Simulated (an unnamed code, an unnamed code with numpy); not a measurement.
```
! title: BaS: band edges, effective masses and transport
! method: DFT PBE, scalar-relativistic, plane waves, PseudoDojo norm-conserving pseudopotentials
! program: the unnamed code and the unnamed code with numpy post-processing
! settings of one run: cutoff 770 eV, 8×8×8 k-mesh, fixed occupations, PAW set nc
! cost: 5 runs, 56 s in all on 4 threads of Intel Xeon at 2.50GHz (Skylake/Cascade Lake), shared host (the runs of this entry)
! notes: The valence top is 3-fold degenerate, so holes have several branches whose masses depend on direction. Spin–orbit coupling, left out here, would split a branch off, which lowers the hole density of states and the p-type Seebeck coefficient. At 300 K and 1e18 cm⁻³ the holes give a Lorenz number of 2.38e-8 V²/K², against 1.86e-8 for one parabolic band: non-parabolic or further bands raise it, and so does an edge that the interpolation resolves poorly, so the value is rough. Semilocal functionals usually give gaps that are too small, and light masses that are too light along with them. Spin–orbit coupling is left out, which can shift and split bands of the heavier elements.
! gap: 2.235 eV, indirect
! valence-band maximum: Γ
! conduction-band minimum: X
! electron masses (mₑ): 0.339, 0.339, 1.3
! electron valleys: 3
! hole masses along [100], from the top branch down (mₑ): 2.72, 2.72, 0.23
! hole masses along [111], from the top branch down (mₑ): 0.823, 0.823, 0.377
! Seebeck coefficient at 300 K, n-type 1e19 cm⁻³ (x, y, z): -311, -311, -311 µV/K
! Seebeck coefficient at 300 K, p-type 1e19 cm⁻³ (x, y, z): 465, 465, 465 µV/K
CELL_PARAMETERS angstrom
0.00000 3.21304 3.21304
3.21304 0.00000 3.21304
3.21304 3.21304 0.00000
ATOMIC_POSITIONS crystal
Ba 0.00000 0.00000 0.00000
S 0.50000 0.50000 0.50000
```

[Launcher and loader lines and one remark on files are left out of these logs.]

[Logs are printed without paths, hosts, clocks, repeated set-up lines and the standing remarks that a program may print on its own settings, such as how far it seeks lower states.]

[Hosts, paths, dates, database ids (printed as entryN), source tags and the programs' standing remarks are cut or masked in the printed files.]
